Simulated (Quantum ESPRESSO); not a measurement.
# ZrS2 (P-3m1): the Zr L₃ absorption edge, part 3 of 4

Aim: the near-edge shape at the Zr L₃ edge of ZrS2 (P-3m1), and what the core hole does to it.

Quantum ESPRESSO 7.5; X-ray absorption near-edge structure, plane-wave PAW PBE, one-electron final states by a Lanczos continued fraction.

So far. Step 2 (Ground state of the crystal): The mesh shows a gap of 0.84 eV, so the hole is first treated in a charged cell, without the excited electron. Step 3 (Spectrum without a core hole, Zr atom 1): Main maxima below 30 eV (height): 2.4 eV (2.57), 4.0 eV (2.18) and 11.1 eV (0.87). At an L edge the dipole rule selects empty d (and weakly s) states on the absorber, and the strong line at the onset measures the empty part of its d band.

## 7. Spectrum with FCH, Zr atom 1

The Lanczos recursion gives the spectrum without computing empty bands; each polarisation needs a run of its own on the full k mesh. xe0 is set between filled and empty states, and states below it are cut. The file of filecore holds the core orbital, taken from the hole-free data set.

Contents of xspectra.in:

```
&input_xspectra
   calculation='xanes_dipole', edge='L3'
   prefix='x', outdir='tmp', xiabs=1, xe0=7.4966
   xonly_plot=.false., x_save_file='xanes.sav'
   xniter=3000, xcheck_conv=20, xerror=0.005
   xcoordcrys=.false., xepsilon(1)=1, xepsilon(2)=0, xepsilon(3)=0
/
&plot
   xnepoint=413, xemin=-10, xemax=45, terminator=.true., cut_occ_states=.true.
   xgamma=0.4
/
&pseudos
   filecore='../Zr.wfc'
/
&cut_occ
   cut_desmooth=0.1, cut_stepl=0.05, cut_stepu=0.05, cut_ierror=1e-5
/
4 4 4 0 0 0
```

xspectra_1.in, as its differences from xspectra.in of step 7:

```diff
@@ -5,3 +5,3 @@
    xniter=3000, xcheck_conv=20, xerror=0.005
-   xcoordcrys=.false., xepsilon(1)=1, xepsilon(2)=0, xepsilon(3)=0
+   xcoordcrys=.false., xepsilon(1)=0, xepsilon(2)=0, xepsilon(3)=1
 /
```

Run with:

```sh
$ OMP_NUM_THREADS=1 mpirun --oversubscribe --bind-to none -np 4 xspectra.x -nk 4 -in xspectra.in > xspectra.out
```

What it wrote:

```text
     [... banner and references ...]
Reading input_file

     calculation: xanes_dipole

     xepsilon  [cartesian coordinates]:   1.000000   0.000000   0.000000

     xonly_plot: FALSE
        => complete calculation: Lanczos + spectrum plot

     filecore (core-wavefunction file): ../Zr.wfc

     main plot parameters:
        cut_occ_states: TRUE
        gamma_mode:  constant
        -> using xgamma [eV]:  0.40
        xemin [eV]: -10.00
        xemax [eV]:  45.00
        xnepoint:  413
        xe0 [eV]:   7.496600 (energy zero read in input file)

     WARNING: variable ef_r is obsolete

                      Reading SCF save directory: x.save

     tmp/x.save/

     Exchange-correlation= PBE
                           (   1   4   3   4   0   0   0)

     G-vector sticks info

                           Getting the Fermi energy

     From SCF save directory:
        ehomo [eV]:    7.3565 (highest occupied level)
        elumo [eV]:    7.6367 (lowest occupied level)
        ef    [eV]:    7.3565

     -> ef (in eV) will be written in x_save_file

                           Energy zero of the spectrum

     -> ef will NOT be used as energy zero of the spectrum
       (because xe0 read in input file)

     G-vector sticks info

     bravais-lattice index     =            0
     lattice parameter (alat)  =      11.8814  a.u.
     unit-cell volume          =    1351.5041 (a.u.)^3
     number of atoms/cell      =            9
     number of atomic types    =            3
     number of electrons       =        72.00
     number of Kohn-Sham states=           40
     kinetic-energy cutoff     =      47.0000  Ry
     charge density cutoff     =     350.0000  Ry
     Exchange-correlation= PBE
                           (   1   4   3   4   0   0   0)

     celldm(1)=  11.881356  celldm(2)=   0.000000  celldm(3)=   0.000000
     celldm(4)=   0.000000  celldm(5)=   0.000000  celldm(6)=   0.000000

     crystal axes: (cart. coord. in units of alat)
               a(1) = (   0.000000  -1.000000   0.000000 )
               a(2) = (   0.866025  -0.500000   0.000000 )
               a(3) = (  -0.288675   0.500000   0.930441 )

     reciprocal axes: (cart. coord. in units 2 pi/alat)
               b(1) = ( -0.577350 -1.000000  0.358253 )
               b(2) = (  1.154701  0.000000  0.358253 )
               b(3) = (  0.000000  0.000000  1.074759 )

     PseudoPot. #1 for Zr:     Pseudo is Projector augmented-wave + core cor, Zval = 13.0

     PseudoPot. #2 for Zr:     Pseudo is Projector augmented-wave + core cor, Zval = 12.0

     ../pp/S.pbe-nl-kjpaw.UPF
     Pseudo is Projector augmented-wave + core cor, Zval =  6.0
     Shape of augmentation charge: PSQ
     Using radial grid of 1151 points,  4 beta functions with:
                l(1) =   0
                l(2) =   0
                l(3) =   1
                l(4) =   1
     Q(r) pseudized with 0 coefficients

     atomic species   valence    mass     pseudopotential
     Zr0              13.00     1.00000     Zr( 1.00)
     Zr               12.00     1.00000     Zr( 1.00)
     S                 6.00     1.00000     S ( 1.00)

      6 Sym. Ops., with inversion, found

   Cartesian axes

     site n.     atom                  positions (alat units)
         1        Zr0    tau(   1) = (   0.0000000   0.0000000   0.0000000  )
         2        Zr     tau(   2) = (   0.2886751  -0.5000000   0.0000000  )
         3        Zr     tau(   3) = (   0.5773503  -1.0000000   0.0000000  )
         4        S      tau(   4) = (   0.2886751  -0.8333333   0.6985749  )
         5        S      tau(   5) = (   0.5773503  -0.3333333   0.6985749  )
         6        S      tau(   6) = (   0.0000000  -0.3333333   0.6985749  )
         7        S      tau(   7) = (   0.0000000  -0.6666667   0.2318658  )
         8        S      tau(   8) = (   0.2886751  -0.1666667   0.2318658  )
         9        S      tau(   9) = (   0.5773503  -0.6666667   0.2318658  )

     number of k points=    64
                       cart. coord. in units 2pi/alat
[...]
k(    5) = (   0.2886751   0.0000000   0.0895633), wk =   0.0312500
[...]
k(   62) = (   0.4330127  -0.7500000   0.8060696), wk =   0.0312500
        k(   63) = (   0.4330127  -0.7500000   1.0747594), wk =   0.0312500
        k(   64) = (   0.4330127  -0.7500000   1.3434493), wk =   0.0312500

     Dense  grid:   149471 G-vectors     FFT dimensions: (  72,  72,  80)

     Smooth grid:    58933 G-vectors     FFT dimensions: (  54,  54,  60)

     The potential is recalculated from file :
     tmp/x.save/charge-density

     Starting wfcs are   63 atomic wfcs
     Checking if some PAW data can be deallocated...

               Reading core wavefunction file for the absorbing atom

     ../Zr.wfc successfully read

                              Attributing the PAW radii
                     for the absorbing atom [units: Bohr radius]

        PAW proj 1: r_paw(l= 0)= 1.95  (1.5*r_cut)
        PAW proj 2: r_paw(l= 0)= 1.95  (1.5*r_cut)
        PAW proj 3: r_paw(l= 1)= 2.25  (1.5*r_cut)
        PAW proj 4: r_paw(l= 1)= 2.25  (1.5*r_cut)
        PAW proj 5: r_paw(l= 2)= 2.40  (1.5*r_cut)
        PAW proj 6: r_paw(l= 2)= 2.40  (1.5*r_cut)

        NB: The calculation will not necessary use all these r_paw values.
            - For a edge in the electric-dipole approximation,
              only the r_paw(l=1) values are used.
            - For a K edge in the electric-quadrupole approximation,
              only the r_paw(l=2) values are used.

            - For a L2 or L3 edge in the electric-quadrupole approximation,

              all projectors (s, p and d) are used.

                          Starting XANES calculation
                     in the electric dipole approximation
     Method of calculation based on the Lanczos recursion algorithm
        - STEP 1: Construction of a kpoint-dependent Lanczos basis,
          in which the Hamiltonian is tridiagonal (each 'iter'
          corresponds to the calculation of one more Lanczos vector)
        - STEP 2: Calculation of the cross-section as a continued fraction
          averaged over the k-points.

     ... Begin STEP 1 ...

        Radial transition matrix element(s) used in the calculation of the
        initial vector of the Lanczos basis (|tilde{phi}_abs> normalized)
l =  2    Radial matrix element proj. ( 1)=    0.03002643
l =  2    Radial matrix element proj. ( 2)=    0.03575746
l =  0    Radial matrix element proj. ( 1)=    0.00966631
l =  0    Radial matrix element proj. ( 2)=    0.01107897
NB: the    16 k-point are not all listed below because npool=  4

               Lanczos Number                 1  of            4

        |-------------------------------------------------------------
        ! k-point #     1:  ( 0.0000,  0.0000,  0.0000),  0.0312,   1
        |-------------------------------------------------------------
        |   Norm of the initial Lanczos vector: 0.21078289E-01
        |   Estimated error at iter     20:   1.00578354
        |   Estimated error at iter     40:   0.39396405
        |   Estimated error at iter     60:   0.38980199
        |   Estimated error at iter     80:   0.37466201
        |   Estimated error at iter    100:   0.07814829
[...]
!   => CONVERGED at iter    360 with error=  0.00351466
        |-------------------------------------------------------------
        ! k-point #     2:  ( 0.0000,  0.0000,  0.2687),  0.0312,   1
        |-------------------------------------------------------------
        |   Norm of the initial Lanczos vector: 0.21077708E-01
[...]
|   Estimated error at iter    380:   0.01355514
        |   Estimated error at iter    400:   0.01340282
        |   Estimated error at iter    420:   0.00875887
        !   => CONVERGED at iter    440 with error=  0.00486826
        |-------------------------------------------------------------
     [... 61 further k-points ...]
        ! k-point #    16:  ( 0.8660,  0.0000,  1.0748),  0.0312,   1
        |-------------------------------------------------------------
        |   Norm of the initial Lanczos vector: 0.21078081E-01

     Results of STEP 1 successfully written in x_save_file
     x_save_file name:
     ->  xanes.sav
     x_save_file version:  2

     ... End STEP 1 ...

     ... Begin STEP 2 ...

     The spectrum is calculated using the following parameters:
        xe0 [eV]:    7.4966
        the occupied states are elimintate from the spectrum
        xemin [eV]: -10.00
        xemax [eV]:  45.00
        xnepoint:  413
        constant broadening parameter [eV]:    0.400
        Core level energy [eV]:  -2223.
         (from electron binding energy of neutral atoms in X-ray data booklet)

     Cross-section successfully written in xanes.dat

     ... End STEP 2 ...

                                END JOB XSpectra
```

It took 5 min on 4 MPI ranks of Arm Neoverse V2, shared host; peak memory 0.22 GiB; 20 min of CPU time.

The Zr L₃ spectrum, Zr atom 1, full core hole (charged cell) (energy from the lowest empty level; intensity scaled to a mean of 1 over the first 20 eV; folded afterwards to Lorentzian half width 0.79 eV up to 4 eV, rising linearly to 1.75 eV at 25 eV; the points at xe0, where the cut of filled states can leave a spike, are interpolated; polarised curves are means over the symmetry-equivalent atoms):

| E (eV) | isotropic | ε ⊥ c | ε ∥ c |
| --- | --- | --- | --- |
| -2.0 | 0.38 | 0.38 | 0.39 |
| -1.5 | 0.54 | 0.53 | 0.56 |
| -1.0 | 0.83 | 0.81 | 0.87 |
| -0.5 | 1.43 | 1.39 | 1.50 |
| 0.0 | 2.43 | 2.36 | 2.57 |
| 0.5 | 3.23 | 3.15 | 3.38 |
| 1.0 | 2.88 | 2.90 | 2.84 |
| 1.5 | 2.41 | 2.53 | 2.17 |
| 2.0 | 2.44 | 2.60 | 2.12 |
| 2.5 | 2.47 | 2.57 | 2.27 |
| 3.0 | 2.56 | 2.54 | 2.60 |
| 3.5 | 2.57 | 2.45 | 2.82 |
| 4.0 | 1.90 | 1.79 | 2.11 |
| 4.5 | 1.23 | 1.18 | 1.34 |
| 5.0 | 0.90 | 0.87 | 0.95 |
| 5.5 | 0.72 | 0.71 | 0.74 |
| 6.0 | 0.58 | 0.59 | 0.58 |
| 6.5 | 0.51 | 0.51 | 0.49 |
| 7.0 | 0.48 | 0.50 | 0.45 |
| 7.5 | 0.49 | 0.51 | 0.44 |
| 8.0 | 0.50 | 0.53 | 0.46 |
| 8.5 | 0.54 | 0.56 | 0.50 |
| 9.0 | 0.59 | 0.61 | 0.55 |
| 9.5 | 0.63 | 0.65 | 0.59 |
| 10.0 | 0.68 | 0.70 | 0.64 |
| 10.5 | 0.72 | 0.74 | 0.70 |
| 11.0 | 0.75 | 0.75 | 0.74 |
| 11.5 | 0.75 | 0.74 | 0.76 |
| 12.0 | 0.71 | 0.69 | 0.74 |
| 12.5 | 0.65 | 0.64 | 0.67 |
| 13.0 | 0.58 | 0.58 | 0.59 |
| 13.5 | 0.52 | 0.53 | 0.52 |
| 14.0 | 0.48 | 0.48 | 0.47 |
| 14.5 | 0.45 | 0.45 | 0.44 |
| 15.0 | 0.43 | 0.43 | 0.43 |
| 15.5 | 0.42 | 0.42 | 0.42 |
| 16.0 | 0.42 | 0.43 | 0.42 |
| 16.5 | 0.43 | 0.44 | 0.42 |
| 17.0 | 0.44 | 0.44 | 0.43 |
| 17.5 | 0.44 | 0.45 | 0.43 |
| 18.0 | 0.44 | 0.45 | 0.43 |
| 18.5 | 0.44 | 0.44 | 0.44 |
| 19.0 | 0.43 | 0.43 | 0.44 |
| 19.5 | 0.43 | 0.43 | 0.45 |
| 20.0 | 0.44 | 0.43 | 0.46 |
| 20.5 | 0.45 | 0.43 | 0.47 |
| 21.0 | 0.45 | 0.44 | 0.48 |
| 21.5 | 0.46 | 0.45 | 0.47 |
| 22.0 | 0.46 | 0.45 | 0.47 |
| 22.5 | 0.45 | 0.45 | 0.45 |
| 23.0 | 0.44 | 0.44 | 0.44 |
| 23.5 | 0.43 | 0.43 | 0.43 |
| 24.0 | 0.43 | 0.43 | 0.42 |
| 24.5 | 0.43 | 0.44 | 0.42 |
| 25.0 | 0.44 | 0.45 | 0.43 |
| 25.5 | 0.45 | 0.46 | 0.44 |
| 26.0 | 0.46 | 0.46 | 0.45 |
| 26.5 | 0.47 | 0.47 | 0.46 |
| 27.0 | 0.47 | 0.48 | 0.46 |
| 27.5 | 0.48 | 0.48 | 0.47 |
| 28.0 | 0.48 | 0.48 | 0.48 |
| 28.5 | 0.48 | 0.48 | 0.48 |
| 29.0 | 0.48 | 0.48 | 0.48 |
| 29.5 | 0.48 | 0.48 | 0.48 |
| 30.0 | 0.48 | 0.47 | 0.48 |
| 30.5 | 0.47 | 0.47 | 0.48 |
| 31.0 | 0.47 | 0.47 | 0.47 |
| 31.5 | 0.47 | 0.47 | 0.47 |
| 32.0 | 0.47 | 0.47 | 0.46 |

Main maxima below 30 eV (height): 0.5 eV (3.26), 3.3 eV (2.63) and 11.2 eV (0.75). 

## 8. Supercell with XCH, Zr atom 1

The holes are 6.3 Å apart. The excited electron is kept in the cell, where it fills the lowest empty states and screens the hole.

Changed against the first core-hole run: core hole to XCH.

Contents of scf.in:

```
&control
   calculation='scf', prefix='x', pseudo_dir='../pp', outdir='tmp', tprnfor=.true.
/
&system
   ibrav=0, nat=9, ntyp=3, nbnd=45
   ecutwfc=47, ecutrho=350
   occupations='smearing', smearing='gaussian', degauss=0.003
/
&electrons
   conv_thr=9.0e-08, electron_maxstep=120
   mixing_beta=0.5
/
ATOMIC_SPECIES
Zr0 1.0 Zr.pbe-spn-kjpaw-2pch.UPF
Zr 1.0 Zr.pbe-spn-kjpaw.UPF
S 1.0 S.pbe-nl-kjpaw.UPF
CELL_PARAMETERS angstrom
  0.00000000 -6.28734277 0.00000000
  5.44499856 -3.14367138 0.00000000
  -1.81499952 3.14367138 5.85000000
ATOMIC_POSITIONS crystal
Zr0  0.00000000 0.00000000 0.00000000
Zr   0.33333333 0.33333333 0.00000000
Zr   0.66666667 0.66666667 0.00000000
S    0.91693333 0.58360000 0.75080000
S    0.25026667 0.91693333 0.75080000
S    0.58360000 0.25026667 0.75080000
S    0.74973333 0.08306667 0.24920000
S    0.08306667 0.41640000 0.24920000
S    0.41640000 0.74973333 0.24920000
K_POINTS automatic
4 4 4 0 0 0
```

Run with:

```sh
$ OMP_NUM_THREADS=1 mpirun --oversubscribe --bind-to none -np 4 pw.x -nk 4 -in scf.in > scf.out
```

What it wrote:

```text
     [... banner and references ...]
[banner, memory and clock lines left out]
using ibrav=0 with symmetry is DISCOURAGED, use correct ibrav instead

     G-vector sticks info

     bravais-lattice index     =            0
     lattice parameter (alat)  =      11.8814  a.u.
     unit-cell volume          =    1351.5041 (a.u.)^3
     number of atoms/cell      =            9
     number of atomic types    =            3
     number of electrons       =        73.00
     number of Kohn-Sham states=           45
     kinetic-energy cutoff     =      47.0000  Ry
     charge density cutoff     =     350.0000  Ry
     scf convergence threshold =      9.0E-08
     mixing beta               =       0.5000
     number of iterations used =            8  plain     mixing
     Exchange-correlation= SLA  PW   PBX  PBC
                           (   1   4   3   4   0   0   0)

     celldm(1)=  11.881356  celldm(2)=   0.000000  celldm(3)=   0.000000
     celldm(4)=   0.000000  celldm(5)=   0.000000  celldm(6)=   0.000000

     crystal axes: (cart. coord. in units of alat)
               a(1) = (   0.000000  -1.000000   0.000000 )
               a(2) = (   0.866025  -0.500000   0.000000 )
               a(3) = (  -0.288675   0.500000   0.930441 )

     reciprocal axes: (cart. coord. in units 2 pi/alat)
               b(1) = ( -0.577350 -1.000000  0.358253 )
               b(2) = (  1.154701  0.000000  0.358253 )
               b(3) = (  0.000000  0.000000  1.074759 )

     PseudoPot. #1 for Zr:     Pseudo is Projector augmented-wave + core cor, Zval = 13.0

     PseudoPot. #2 for Zr:     Pseudo is Projector augmented-wave + core cor, Zval = 12.0

[...]
iteration # 12     ecut=    47.00 Ry     beta= 0.50
     Davidson diagonalization with overlap
     ethr =  1.96E-10,  avg # of iterations =  2.0

     End of self-consistent calculation

          k = 0.0000 0.0000 0.0000 (  7363 PWs)   bands (ev):

   -46.3956 -41.4617 -41.4449 -23.4736 -23.4736 -23.4218 -19.6076 -19.6076
   -19.5119 -19.4714 -19.4714 -19.4616  -5.5009  -4.1804  -4.1804  -4.1376
    -4.1376  -3.9914   2.7414   3.7051   3.7051   3.7232   3.7232   4.0122
     4.1107   4.3965   4.3965   5.2580   5.2580   5.3459   5.4001   5.4001
     5.4295   7.2489   7.2489   7.3548   8.2761   8.2761   8.4303   9.7124
     9.7259   9.7259   9.8223  10.3589  10.3590

     [... bands of 13 further k-points ...]

     the Fermi energy is     8.1601 ev

!    total energy              =   -1329.93766620 Ry
     total all-electron energy =    -26219.358401 Ry
     estimated scf accuracy    <          6.1E-09 Ry
     smearing contrib. (-TS)   =      -0.00033019 Ry
     internal energy E=F+TS    =   -1329.93733601 Ry

     The total energy is F=E-TS. E is the sum of the following terms:
     one-electron contribution =    -147.49432620 Ry
     hartree contribution      =     104.60238961 Ry
     xc contribution           =     -85.04779011 Ry
     ewald contribution        =    -303.16794363 Ry
     one-center paw contrib.   =    -898.82966569 Ry

     convergence has been achieved in  12 iterations

     Forces acting on atoms (cartesian axes, Ry/au):

     atom    1 type  1   force =     0.00000000    0.00000000    0.00000000
     atom    2 type  2   force =     0.00000000    0.00000000   -0.00039764
     atom    3 type  2   force =     0.00000000    0.00000000    0.00039764
[...]
atom    8 type  3   force =    -0.01993322    0.01133019    0.00281195
     atom    9 type  3   force =     0.01977884    0.01159758    0.00281195

     Total force =     0.056586     Total SCF correction =     0.000146

     XML data file, charge density, pseudopotentials, collected wavefunctions
```

Elapsed: 47 s, on 4 MPI ranks; peak memory 0.28 GiB; 3.1 min of CPU time.

Energy with the hole: -356732.544 eV, cores included.

## 9. Excitation energy, Zr atom 1

With the excited electron kept in the cell the system stays neutral, and the energy difference is an excitation energy by itself. In a small cell that electron takes up a good share of the lowest empty band, or all of one, which shifts the value from the true onset.

The total-energy difference is 2242.5 eV, raw.

## 10. Reference energy of the cell

The cell and mesh change for the next run, so it gets a reference energy of its own.

Contents of scf.in:

```
&control
   calculation='scf', prefix='x', pseudo_dir='../pp', outdir='tmp', tprnfor=.true.
/
&system
   ibrav=0, nat=3, ntyp=2, nbnd=16
   ecutwfc=47, ecutrho=350
   occupations='fixed'
/
&electrons
   conv_thr=3.0e-08, electron_maxstep=120
   mixing_beta=0.5
/
ATOMIC_SPECIES
Zr 1.0 Zr.pbe-spn-kjpaw.UPF
S 1.0 S.pbe-nl-kjpaw.UPF
CELL_PARAMETERS angstrom
  1.81499952 -3.14367138 0.00000000
  -1.81499952 -3.14367138 0.00000000
  0.00000000 0.00000000 -5.85000000
ATOMIC_POSITIONS crystal
Zr   0.00000000 0.00000000 0.00000000
S    0.33333333 0.33333333 0.24920000
S    0.66666667 0.66666667 0.75080000
K_POINTS automatic
6 6 3 0 0 0
```

What it wrote:

```text
     [... banner and references ...]
[banner, memory and clock lines left out]
using ibrav=0 with symmetry is DISCOURAGED, use correct ibrav instead

     G-vector sticks info

     bravais-lattice index     =            0
     lattice parameter (alat)  =       6.8597  a.u.
     unit-cell volume          =     450.5014 (a.u.)^3
     number of atoms/cell      =            3
     number of atomic types    =            2
     number of electrons       =        24.00
[...]
ewald contribution        =     -97.87907074 Ry
     one-center paw contrib.   =    -302.28954306 Ry

     convergence has been achieved in   9 iterations

     Forces acting on atoms (cartesian axes, Ry/au):

     atom    1 type  1   force =     0.00000000   -0.00000000    0.00000000
     atom    2 type  2   force =     0.00000000    0.00000000   -0.00409930
     atom    3 type  2   force =     0.00000000    0.00000000    0.00409930

     Total force =     0.005797     Total SCF correction =     0.000290

     XML data file, charge density, pseudopotentials, collected wavefunctions
[key lines of the parts left out:]
!    total energy              =    -440.13506845 Ry
```

It took 5.4 s on 4 MPI ranks; peak memory 0.12 GiB; 21 s of CPU time.

## 11. Cell with FCH, Zr atom 1

A smaller cell brings the holes closer; here they are 3.6 Å apart.

Changed against the first core-hole run: supercell atoms from 9 to 3.

scf.in: that of step 10 with these lines changed.

```diff
@@ -7,2 +7,3 @@
    occupations='fixed'
+   tot_charge=1
 /
@@ -13,3 +14,3 @@
 ATOMIC_SPECIES
-Zr 1.0 Zr.pbe-spn-kjpaw.UPF
+Zr0 1.0 Zr.pbe-spn-kjpaw-2pch.UPF
 S 1.0 S.pbe-nl-kjpaw.UPF
@@ -20,3 +21,3 @@
 ATOMIC_POSITIONS crystal
-Zr   0.00000000 0.00000000 0.00000000
+Zr0  0.00000000 0.00000000 0.00000000
 S    0.33333333 0.33333333 0.24920000
```

What it wrote:

```text
     [... banner and references ...]
[banner, memory and clock lines left out]
using ibrav=0 with symmetry is DISCOURAGED, use correct ibrav instead

     G-vector sticks info

     bravais-lattice index     =            0
     lattice parameter (alat)  =       6.8597  a.u.
     unit-cell volume          =     450.5014 (a.u.)^3
     number of atoms/cell      =            3
     number of atomic types    =            2
     number of electrons       =        24.00
[...]
ewald contribution        =    -107.47941653 Ry
     one-center paw contrib.   =    -294.20363077 Ry

     convergence has been achieved in  21 iterations

     Forces acting on atoms (cartesian axes, Ry/au):

     atom    1 type  1   force =    -0.00000000    0.00000000   -0.00000000
     atom    2 type  2   force =    -0.00000000    0.00000000    0.02174708
     atom    3 type  2   force =     0.00000000   -0.00000000   -0.02174708

     Total force =     0.030755     Total SCF correction =     0.000031

     XML data file, charge density, pseudopotentials, collected wavefunctions
[key lines of the parts left out:]
!    total energy              =    -450.23813261 Ry
```

Elapsed: 9.6 s, on 4 MPI ranks; peak memory 0.12 GiB.

(Continued in part 4 of 4.)

[Banner, clock and machine lines of the logs are left out without a mark of their own.]

[Logs are printed without paths, hosts, clocks, repeated set-up lines and the standing remarks that a program may print on its own settings, such as how far it seeks lower states.]

[Hosts, paths, dates, database ids (printed as entryN), source tags and the programs' standing remarks are cut or masked in the printed files.]

[Lists of maxima count a maximum above −3 eV only where it reaches 4 % of the highest in the window and stands out from its surroundings by 2 % of it (1.5 % where it reaches 55 %); shoulders and weaker maxima are passed over, and of the rest the first, up to two pre-edge ones and the few strongest are named.]
